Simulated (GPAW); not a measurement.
## Quasiparticle gap of BN (R3m) in GPAW

Aim: the G0W0 gap of BN (R3m) on LDA, step by step.

Calculated with GPAW 26.7.0; LDA and many-body steps on it, plane waves.

## 1. The structure

It takes space group R3m (No. 160, trigonal). Conventional cell: a = 2.502 Å, b = 2.502 Å, c = 10.119 Å, α = 90.00°, β = 90.00°, γ = 120.00°. Nearest to B lie 3 N at 1.44 Å. N has 3 B at 1.44 Å nearest. Farther neighbours and most contacts between anions are not listed.

Structure file:

```cif
data_structure
_symmetry_space_group_name_H-M 'P 1'
_symmetry_Int_Tables_number 1
_cell_length_a 3.6693
_cell_length_b 3.6693
_cell_length_c 3.6693
_cell_angle_alpha 39.872
_cell_angle_beta 39.872
_cell_angle_gamma 39.872
_cell_volume 18.29
loop_
_atom_site_label
_atom_site_type_symbol
_atom_site_fract_x
_atom_site_fract_y
_atom_site_fract_z
_atom_site_occupancy
B1 B 0.99967 0.99967 0.99967 1
N2 N 0.33276 0.33276 0.33276 1
```

The cell and positions are those that the Materials Project relaxed with its own functionals (PBE, PBE+U or r2SCAN), kept fixed. This is not the form that BN usually takes at ambient conditions.

## 2. Ground state

This step: GPAW 26.7.0; DFT, LDA, plane waves, PAW.

The ground-state density comes first.

run.py reads:

```python
import json
import numpy as np
from gpaw.mpi import world
from ase import Atoms
from gpaw import GPAW, PW, FermiDirac

atoms = Atoms(['B', 'N'],
    cell=[[1.2511217832, 0.7223354983, 3.3729344033],
      [-1.2511217832, 0.7223354983, 3.3729344033],
      [0.0000000000, -1.4446709967, 3.3729344033]],
    scaled_positions=[[0.9996712000, 0.9996712000, 0.9996712000],
      [0.3327618000, 0.3327618000, 0.3327618000]],
    pbc=(True, True, True))
calc = GPAW(mode=PW(600),
    xc='LDA',
    kpts={'size': (10, 10, 10), 'gamma': True},
    occupations=FermiDirac(0.001),
    nbands=-7,
    convergence={'density': 1e-6, 'bands': -3},
    maxiter=100,
    txt='gs.txt')
atoms.calc = calc
res = {'energy': atoms.get_potential_energy()}
kpts = calc.get_ibz_k_points()
res['kpts'] = kpts
res['eigenvalues'] = [calc.get_eigenvalues(kpt=k) for k in range(len(kpts))]
res['n_electrons'] = calc.get_number_of_electrons()
calc.write('gs.gpw')

if world.rank == 0:
    with open('result.json', 'w') as f:
        json.dump(res, f, default=lambda x: x.tolist())
```

Started as:

```console
mpirun -n 8 gpaw python run.py
```

Output:

```text
__  _  _
 | _ |_)|_||  |
 |__||  | ||/\| - 26.7.0

Input parameters:
  mode=PW(ecut=600.0),
  convergence={'density': 1e-06, 'bands': -3},
  kpts=MonkhorstPack(size=(10, 10, 10), gamma=True),
  maxiter=100,
  nbands=-7,
  occupations=Occupations(name='fermi-dirac', width=0.001, fixmagmom=False),
  xc=XC(name='LDA')
  [... matrices ...]
Diagonalizing LCAO Hamiltonian
Converting LCAO to pw mode

       B

       N

Atoms  # Å, Bohr magnetons
|   | symbol |         x |         y |         z |    initial magnetic moments |
| 0 |      B | -0.000000 | -0.000000 | 10.115476 | ( 0.0000,  0.0000,  0.0000) |
| 1 |      N |  0.000000 | -0.000000 |  3.367151 | ( 0.0000,  0.0000,  0.0000) |

Unit cell  # Å
| periodic |         x |         y |        z |  lengths |    angles |
|      yes |  1.251122 |  0.722335 | 3.372934 | 3.669300 | 39.871987 |
|      yes | -1.251122 |  0.722335 | 3.372934 | 3.669300 | 39.871987 |
|      yes |  0.000000 | -1.444671 | 3.372934 | 3.669300 | 39.871987 |

Number of symmetries: 6
Symmetry operations  # r_c * U_cc + t_c -> r_c
|   | kind |            matrix            |
| 0 |  E   |  1, 0, 0,  0, 1, 0,  0, 0, 1 |
| 1 |  σ   |  1, 0, 0,  0, 0, 1,  0, 1, 0 |
| 2 |  σ   |  0, 1, 0,  1, 0, 0,  0, 0, 1 |
| 3 |  C3  |  0, 1, 0,  0, 0, 1,  1, 0, 0 |
| 4 |  C3  |  0, 0, 1,  1, 0, 0,  0, 1, 0 |
| 5 |  σ   |  0, 0, 1,  0, 1, 0,  1, 0, 0 |

BZ-sampling:
  Number of BZ points: 1000
  Number of IBZ points: 116

  Monkhorst-Pack size: [10, 10, 10]
  Monkhorst-Pack shift: [0.05, 0.05, 0.05]

K-points  # in reciprocal-cell coordinates
|     |                                coordinates |     weight |
|   0 | (  0.00000000,   0.00000000,   0.00000000) | 0.00100000 |
|   1 | (  0.10000000,   0.00000000,  -0.10000000) | 0.00600000 |
|   2 | (  0.10000000,   0.00000000,   0.00000000) | 0.00600000 |
|   3 | (  0.10000000,   0.10000000,  -0.10000000) | 0.00600000 |
|   4 | (  0.10000000,   0.10000000,   0.00000000) | 0.00600000 |
|   5 | (  0.10000000,   0.10000000,   0.10000000) | 0.00200000 |
|   6 | (  0.20000000,  -0.10000000,  -0.10000000) | 0.00600000 |
|   7 | (  0.20000000,   0.00000000,  -0.20000000) | 0.00600000 |
|   8 | (  0.20000000,   0.00000000,  -0.10000000) | 0.01200000 |
|   9 | (  0.20000000,   0.00000000,   0.00000000) | 0.00600000 |
| ... |                                            |            |
| 115 | (  0.50000000,   0.50000000,   0.50000000) | 0.00100000 |

Plane wave coefficients: 624
Cutoff: 600.0 eV

Spin-components: 1 (collinear spins)
Bands:           11
Projectors:      10
Spin-degeneracy: 2
Datatype:        complex128

  Storage: CPU
  Wave functions: 12_147_520 bytes (1_518_440 per core)
  Projectors: 23_190_720 bytes (2_898_840 per core)
  [... matrices ...]
Parallelization:
  kpt:    8
  domain: 1
  band:   1

Density:
  Valence electrons: 8.0
  Components: 1
  Grid points: [21 21 21]
  Charge: 0.0  # |e|

Potential:
  Grid points: [21 21 21]

species:
  B:
    name:    Boron
    Z:       5.0
    valence: 3
    core:    2
    charge:  0.0  # [|e|]
    compensation charges:
      type: gauss
      rc: 0.20  # [Å]
      lmax: 2
    cutoffs:
      filter: 1.14  # [Å]
      core: 1.42  # [Å]
    projectors
    | kind |    occ | energy [eV] | rcut [Å] |
    |   2s |  2.000 |      -9.383 |    0.635 |
    |   2p |  1.000 |      -3.714 |    0.635 |
    |    s |        |      17.828 |    0.635 |
    |    p |        |      23.498 |    0.635 |
    |    d |        |       0.000 |    0.635 |

    Using partial waves for B as LCAO basis

  N:
    name:    Nitrogen
    Z:       7.0
    valence: 5
    core:    2
    charge:  0.0  # [|e|]
    compensation charges:
      type: gauss
      rc: 0.18  # [Å]
      lmax: 2
    cutoffs:
      filter: 1.11  # [Å]
      core: 0.96  # [Å]
    projectors
    | kind |    occ | energy [eV] | rcut [Å] |
    |   2s |  2.000 |     -18.420 |    0.603 |
    |   2p |  3.000 |      -7.237 |    0.529 |
    |    s |        |       8.791 |    0.603 |
    |    p |        |      19.974 |    0.529 |
    |    d |        |       0.000 |    0.577 |

    Using partial waves for N as LCAO basis

Reference energy: -2133.488728  # eV

eigensolver:
  PPCG
  Converge bands: -3
  niter=2

density mixing:
  MSR1-Mixer
  Pratt-step length: 0.05
  Maximum mixing coefficient: 0.75
  Old densities: 10
  SVD Regularization: 0.005
  Good broyden scale: 1.0
  Trust region scale: 1.0
  Backstep threshold: 4.0
  History deletion threshold: 6.0
  Fourier metric: weight=20.0, sigma=0.015

occupation numbers:
  Fermi-Dirac:
    width: 0.0010  # eV

poisson solver:
  ecut: 4800.0  # eV

xc functional:
  name: None

Initialization done in: 1.492 s

convergence criteria:
- Maximum integral of absolute [dens]ity change: 1e-06 electrons / valence electron
- Maximum [total energy] change in last 3 cyles: 0.0005 eV / valence electron
- Maximum integral of absolute [eigenst]ate change: 4e-08 eV^2 / valence electron
maximum number of iterations: 100

SCF iterations
|iter     |     time |      energy | eigst |  dens |
|iter:   1|  |  -20.870491 | +1.47 |       |
|iter:   2|  |  -20.534583 | +0.52 | -0.64 |
|iter:   3|  |  -19.206956 | -0.49 | -0.69 |
|iter:   4|  |  -19.172390 | -2.05 | -1.34 |
|iter:   5|  |  -19.168727 | -2.85 | -1.74 |
|iter:   6|  |  -19.168652c| -4.06 | -2.34 |
|iter:   7|  |  -19.168652c| -6.06 | -3.53 |
|iter:   8|  |  -19.168652c| -7.60c| -4.12 |
|iter:   9|  |  -19.168652c| -8.36c| -5.46 |
|iter:  10|  |  -19.168652c| -9.29c| -6.14c|

Converged in 10 steps
SCF loop duration: 2.673 s (0.267 s/step)
Energy contributions relative to reference atoms: (reference = -2133.488728)
  [... matrices ...]
Energy contributions:
  Kinetic:          16.961014
  Coulomb:         -16.928514
  Zero:             -0.004021
  External:          0.000000
  Xc:              -19.197131
  Entropy:          -0.000000
  Spinorbit:         0.000000
  ----------------------------
  Free energy:     -19.168652
  Extrapolated:    -19.168652

dipole moment: (0.000000, -0.000000, 13.603131)  # |e|*Ang

Fermi level: 4.432
Eigenvalues  # (at kpt = [0.000, 0.000, 0.000])
| band index |      eig [eV] | occ [0-2] |
|          0 |       -14.007 |     2.000 |
|          1 |        -0.622 |     2.000 |
|          2 |         2.299 |     2.000 |
|          3 |         2.299 |     2.000 |
|          4 |         8.429 |     0.000 |
|          5 |        15.162 |     0.000 |
|          6 |        15.162 |     0.000 |
|          7 |        16.568 |     0.000 |
|          8 |        18.376 |     0.000 |
|          9 |        29.239 |     0.000 |
|         10 |        31.028 |     0.000 |

Gap: 4.058 eV
Transition (v -> c):
  (s=0, k=22, n=3, [0.30, 0.00, -0.30]) -> (s=0, k=110, n=4, [0.50, 0.50, 0.00])
Direct/indirect transitions are different
Direct gap: 4.749 eV
Transition at: (s=0, k=22, n=3, [0.30, 0.00, -0.30])
# Writing to gs.gpw (mode='')
  [... matrices ...]
```

It took 6.3 s on 8 MPI ranks of AMD EPYC 7B13 (Zen 3), shared host; peak memory 1.2 GiB.

Numbers from this step:

```
total energy               : -19.17 eV
gap                        : 4.058 eV
k of the valence top       : 0.3, 0, -0.3
k of the conduction bottom : 0.5, 0.5, 0
least direct gap           : 4.749 eV
```

The gap is indirect, with the least direct gap 0.69 eV higher.

## 3. Bands along the symmetry lines

Levels along a band path, at the cheap level, show where the edges lie and whether the meshes to come will hold them.

run.py reads:

```python
import json
import numpy as np
from gpaw.mpi import world
from gpaw import GPAW

path = [[0.000000, 0.000000, 0.000000],
    [-0.062500, -0.062500, -0.062500],
    [-0.125000, -0.125000, -0.125000],
    [-0.187500, -0.187500, -0.187500],
    [-0.250000, -0.250000, -0.250000],
    [-0.312500, -0.312500, -0.312500],
    [-0.375000, -0.375000, -0.375000],
    [-0.437500, -0.437500, -0.437500],
    [-0.500000, -0.500000, -0.500000],
    [-0.500000, -0.462155, -0.537845],
    [-0.500000, -0.424310, -0.575690],
    [-0.500000, -0.386466, -0.613534],
    [-0.500000, -0.348621, -0.651379],
    [-0.500000, -0.310776, -0.689224],
    [-0.500000, -0.272931, -0.727069],
    [-0.500000, -0.235087, -0.764913],
    [-0.500000, -0.197242, -0.802758],
    [-0.197242, 0.197242, -0.500000],
    [-0.172587, 0.172587, -0.500000],
    [-0.147931, 0.147931, -0.500000],
    [-0.123276, 0.123276, -0.500000],
    [-0.098621, 0.098621, -0.500000],
    [-0.073966, 0.073966, -0.500000],
    [-0.049310, 0.049310, -0.500000],
    [-0.024655, 0.024655, -0.500000],
    [0.000000, 0.000000, -0.500000],
    [0.000000, 0.000000, -0.437500],
    [0.000000, 0.000000, -0.375000],
    [0.000000, 0.000000, -0.312500],
    [0.000000, 0.000000, -0.250000],
    [0.000000, 0.000000, -0.187500],
    [0.000000, 0.000000, -0.125000],
    [0.000000, 0.000000, -0.062500],
    [0.000000, 0.000000, 0.000000],
    [0.000000, 0.043578, -0.043578],
    [0.000000, 0.087155, -0.087155],
    [0.000000, 0.130733, -0.130733],
    [0.000000, 0.174310, -0.174310],
    [0.000000, 0.217888, -0.217888],
    [0.000000, 0.261466, -0.261466],
    [0.000000, 0.305043, -0.305043],
    [-0.000000, 0.348621, -0.348621],
    [-0.348621, 0.000000, -0.651379],
    [-0.367543, 0.000000, -0.632457],
    [-0.386466, 0.000000, -0.613534],
    [-0.405388, 0.000000, -0.594612],
    [-0.424310, 0.000000, -0.575690],
    [-0.443233, 0.000000, -0.556767],
    [-0.462155, 0.000000, -0.537845],
    [-0.481078, 0.000000, -0.518922],
    [-0.500000, 0.000000, -0.500000],
    [-0.437500, 0.000000, -0.437500],
    [-0.375000, 0.000000, -0.375000],
    [-0.312500, 0.000000, -0.312500],
    [-0.250000, 0.000000, -0.250000],
    [-0.187500, 0.000000, -0.187500],
    [-0.125000, 0.000000, -0.125000],
    [-0.062500, 0.000000, -0.062500],
    [0.000000, 0.000000, 0.000000]]
calc = GPAW('gs.gpw').fixed_density(kpts=path,
    symmetry='off',
    nbands=14,
    convergence={'bands': 10},
    txt='bands.txt')
res = {}
kpts = calc.get_ibz_k_points()
res['kpts'] = kpts
res['eigenvalues'] = [calc.get_eigenvalues(kpt=k) for k in range(len(kpts))]
res['n_electrons'] = calc.get_number_of_electrons()

if world.rank == 0:
    with open('result.json', 'w') as f:
        json.dump(res, f, default=lambda x: x.tolist())
```

Started as:

```console
mpirun -n 8 gpaw python run.py
```

Output:

```text
Diagonalizing LCAO Hamiltonian
Converting LCAO to pw mode
convergence criteria:
- Maximum integral of absolute [eigenst]ate change: 4e-08 eV^2 / valence electron
maximum number of iterations: 100

SCF iterations
|iter     |     time |      energy | eigst |  dens |
|iter:   1|  |             | +2.17 |       |
|iter:   2|  |             | +0.75 |       |
|iter:   3|  |             | -1.25 |       |
|iter:   4|  |             | -2.84 |       |
|iter:   5|  |             | -4.34 |       |
|iter:   6|  |             | -5.65 |       |
|iter:   7|  |             | -7.15 |       |
|iter:   8|  |             | -8.17c|       |
SCF steps: 8
  __  _  _
 | _ |_)|_||  |
 |__||  | ||/\| - 26.7.0

Input parameters:
  mode=PW(ecut=600.0),
  convergence={'bands': 10},
  gpts=array([21, 21, 21]),
  kpts=KPoints(kpts=array([[ 0.      ,  0.      ,  0.      ],
         [-0.0625  , -0.0625  , -0.0625  ],
         [-0.125   , -0.125   , -0.125   ],
         [-0.1875  , -0.1875  , -0.1875  ],
[...]
[-0.5     , -0.462155, -0.537845],
[...]
[-0.5     , -0.386466, -0.613534],
         [-0.5     , -0.348621, -0.651379],
[...]
[-0.5     , -0.197242, -0.802758],
         [-0.197242,  0.197242, -0.5     ],
         [-0.172587,  0.172587, -0.5     ],
         [-0.147931,  0.147931, -0.5     ],
         [-0.123276,  0.123276, -0.5     ],
         [-0.098621,  0.098621, -0.5     ],
         [-0.073966,  0.073966, -0.5     ],
[...]
[-0.024655,  0.024655, -0.5     ],
         [ 0.      ,  0.      , -0.5     ],
         [ 0.      ,  0.      , -0.4375  ],
         [ 0.      ,  0.      , -0.375   ],
[...]
[ 0.      ,  0.      ,  0.      ],
         [ 0.      ,  0.043578, -0.043578],
         [ 0.      ,  0.087155, -0.087155],
         [ 0.      ,  0.130733, -0.130733],
         [ 0.      ,  0.17431 , -0.17431 ],
         [ 0.      ,  0.217888, -0.217888],
         [ 0.      ,  0.261466, -0.261466],
         [ 0.      ,  0.305043, -0.305043],
         [-0.      ,  0.348621, -0.348621],
         [-0.348621,  0.      , -0.651379],
         [-0.367543,  0.      , -0.632457],
         [-0.386466,  0.      , -0.613534],
         [-0.405388,  0.      , -0.594612],
[...]
[-0.443233,  0.      , -0.556767],
         [-0.462155,  0.      , -0.537845],
         [-0.481078,  0.      , -0.518922],
[...]
[-0.125   ,  0.      , -0.125   ],
         [-0.0625  ,  0.      , -0.0625  ],
         [ 0.      ,  0.      ,  0.      ]])),
  maxiter=100,
  nbands=14,
  occupations=Occupations(name='fermi-dirac', width=0.001, fixmagmom=False),
  parallel={},
  symmetry=Symmetry(point_group=False, time_reversal=False),
  xc=XC(name='LDA')
  [... matrices ...]
timing:  # [seconds]
  Total: 0.039  # ━━━━━━━━━━━━━━━━━━━━━━━━━━━━━━━━━━━━━━━━━━━━━━━━━━━━━━━━━━━
```

It took 4.7 s on 8 MPI ranks; peak memory 1.3 GiB; 36 s of CPU time.

This step gave:

| Property | Result |
| --- | --- |
| gap | 4.040 eV |
| k of the valence top | 0, 0.305, -0.305 |
| k of the conduction bottom | -0.5, 0, -0.5 |
| least direct gap | 4.590 eV |

The gap is 4.040 eV, −0.018 eV from the run before at this level.

The electronic bands at the labelled points (eV, zero at the top of the highest filled band; v1 is the highest filled band, c1 the lowest empty one):

```csv
point,v4,v3,v2,v1,c1,c2,c3,c4
Γ,-17.65,-4.26,-1.34,-1.34,4.79,11.52,11.52,12.93
halfway,-17.51,-5.40,-1.35,-1.35,7.11,11.49,11.49,12.74
T,-17.37,-6.30,-1.36,-1.36,9.78,11.45,11.45,12.26
halfway,-16.13,-5.01,-4.48,-3.60,8.37,11.92,13.22,14.49
H2,-13.87,-8.03,-6.87,-0.44,4.63,12.06,13.83,15.73
jump to H0,-13.87,-8.03,-6.87,-0.44,4.63,12.06,13.83,15.73
halfway,-14.09,-8.53,-5.85,-0.23,4.93,11.50,13.47,14.15
L,-14.43,-8.95,-4.13,-0.66,5.08,9.83,12.66,14.63
halfway,-16.46,-5.10,-2.96,-2.96,6.84,9.53,11.25,15.99
Γ,-17.65,-4.26,-1.34,-1.34,4.79,11.52,11.52,12.93
halfway,-15.97,-5.74,-4.11,-2.20,7.52,8.24,12.56,14.99
S0,-13.81,-8.03,-7.03,-0.17,4.45,11.99,13.58,16.11
jump to S2,-13.81,-8.03,-7.03,-0.17,4.45,11.99,13.58,16.11
halfway,-14.16,-8.58,-5.33,-0.91,4.21,11.42,13.38,16.64
F,-14.36,-8.82,-4.19,-1.26,4.04,9.84,13.83,17.14
halfway,-16.41,-5.06,-3.34,-2.99,7.30,9.51,11.26,15.95
Γ,-17.65,-4.26,-1.34,-1.34,4.79,11.52,11.52,12.93
```

The electronic bands as a text plot (rows in eV, shown from -8.0 to 10.0 only; labels by their first letter):

```
    9.7 |     ++++           +++  ++       +          +++++++
    8.9 |    +    +             ++            +
    8.2 |   +      +                        ++
    7.4 |           +            +          ++             ++
    6.7 |                       + ++       +  +           +  +
    5.9 |  +         +              +     +              +    +
    5.2 |++           ++   +++++     +++++     +               ++
    4.4 |               +++                     +++++++++
    3.7 |
    2.9 |
    2.1 |
    1.4 |
    0.6 |
   -0.1 |               ****                   ****
   -0.9 |                   ****                   ****
   -1.6 |********     **        *    *****    *        **     ***
   -2.4 |        **  *           *  **    * **           *   **
   -3.1 |                        ***      **              ***
   -3.9 |         ***         ***   *** *** **         ***   ***
   -4.6 |**        **       **         *   *         **         *
   -5.4 |  *      ** *            **        ***            **
   -6.1 |   ******  * **  **     *             *   **     *
   -6.9 |            *  **                    * ***
   -7.6 |             **        *              *         *
         Γ    T        H|H    L        Γ         S|S   F        Γ
```

## 4. Empty states on the mesh, 8×8×8 mesh, 225 bands

The sums over transitions need many empty states on a uniform mesh; this step solves for them.

run.py reads:

```python
import json
import numpy as np
from gpaw.mpi import world
from gpaw import GPAW

calc = GPAW('gs.gpw').fixed_density(kpts={'size': (8, 8, 8), 'gamma': True},
    parallel={'domain': 1, 'band': 1},
    txt='nscf.txt')
calc.diagonalize_full_hamiltonian(nbands=225)
calc.write('full.gpw', mode='all')
res = {}
kpts = calc.get_ibz_k_points()
res['kpts'] = kpts
res['eigenvalues'] = [calc.get_eigenvalues(kpt=k) for k in range(len(kpts))]
res['n_electrons'] = calc.get_number_of_electrons()

if world.rank == 0:
    with open('result.json', 'w') as f:
        json.dump(res, f, default=lambda x: x.tolist())
```

Started as:

```console
mpirun -n 8 gpaw python run.py
```

Output:

```text
Diagonalizing LCAO Hamiltonian
Converting LCAO to pw mode
convergence criteria:
- Maximum integral of absolute [eigenst]ate change: 4e-08 eV^2 / valence electron
maximum number of iterations: 100

SCF iterations
|iter     |     time |      energy | eigst |  dens |
|iter:   1|  |             | +1.67 |       |
|iter:   2|  |             | +0.58 |       |
|iter:   3|  |             | -1.13 |       |
|iter:   4|  |             | -2.69 |       |
|iter:   5|  |             | -4.28 |       |
|iter:   6|  |             | -5.58 |       |
|iter:   7|  |             | -7.00 |       |
|iter:   8|  |             | -7.92c|       |
SCF steps: 8
  __  _  _
 | _ |_)|_||  |
 |__||  | ||/\| - 26.7.0

Input parameters:
  mode=PW(ecut=600.0),
  convergence={'density': 1e-06, 'bands': -3},
  gpts=array([21, 21, 21]),
  kpts=MonkhorstPack(size=(8, 8, 8), gamma=True),
  maxiter=100,
  nbands=11,
  occupations=Occupations(name='fermi-dirac', width=0.001, fixmagmom=False),
  parallel={'domain': 1, 'band': 1},
  xc=XC(name='LDA')
Matrix size: 615x615
# Writing to full.gpw (mode='all')
  [... matrices ...]

timing:  # [seconds]
  Total: 3.637  # ━━━━━━━━━━━━━━━━━━━━━━━━━━━━━━━━━━━━━━━━━━━━━━━━━━━━━━━━━━━
```

Wall time 8.3 s (8 MPI ranks); peak memory 1.6 GiB.

This step gave:

```yaml
gap: 4.106 eV
k_of_the_valence_top: 0.5, 0.125, -0.125
k_of_the_conduction_bottom: 0.5, 0.5, 0
least_direct_gap: 4.809 eV
k_points_computed: 65
lowest_point_of_the_top_converged_band_above_the_valence_top: 285.7637 eV
```

On this mesh the gap is 4.106 eV. The earlier step found 4.058 eV, so this mesh misses an edge.

(Continued in part 2 of 2.)

[Paths, hosts, dates, memory and timing lines, banners, echoed tables and standing remarks are left out of the program output.]

[Logs are printed without paths, hosts, clocks, repeated set-up lines and the standing remarks that a program may print on its own settings, such as how far it seeks lower states.]

[Runs of the session that timed out or met a known fault of the program may be left out.]

[Hosts, paths, dates, database ids (printed as entryN), source tags and the programs' standing remarks are cut or masked in the printed files.]
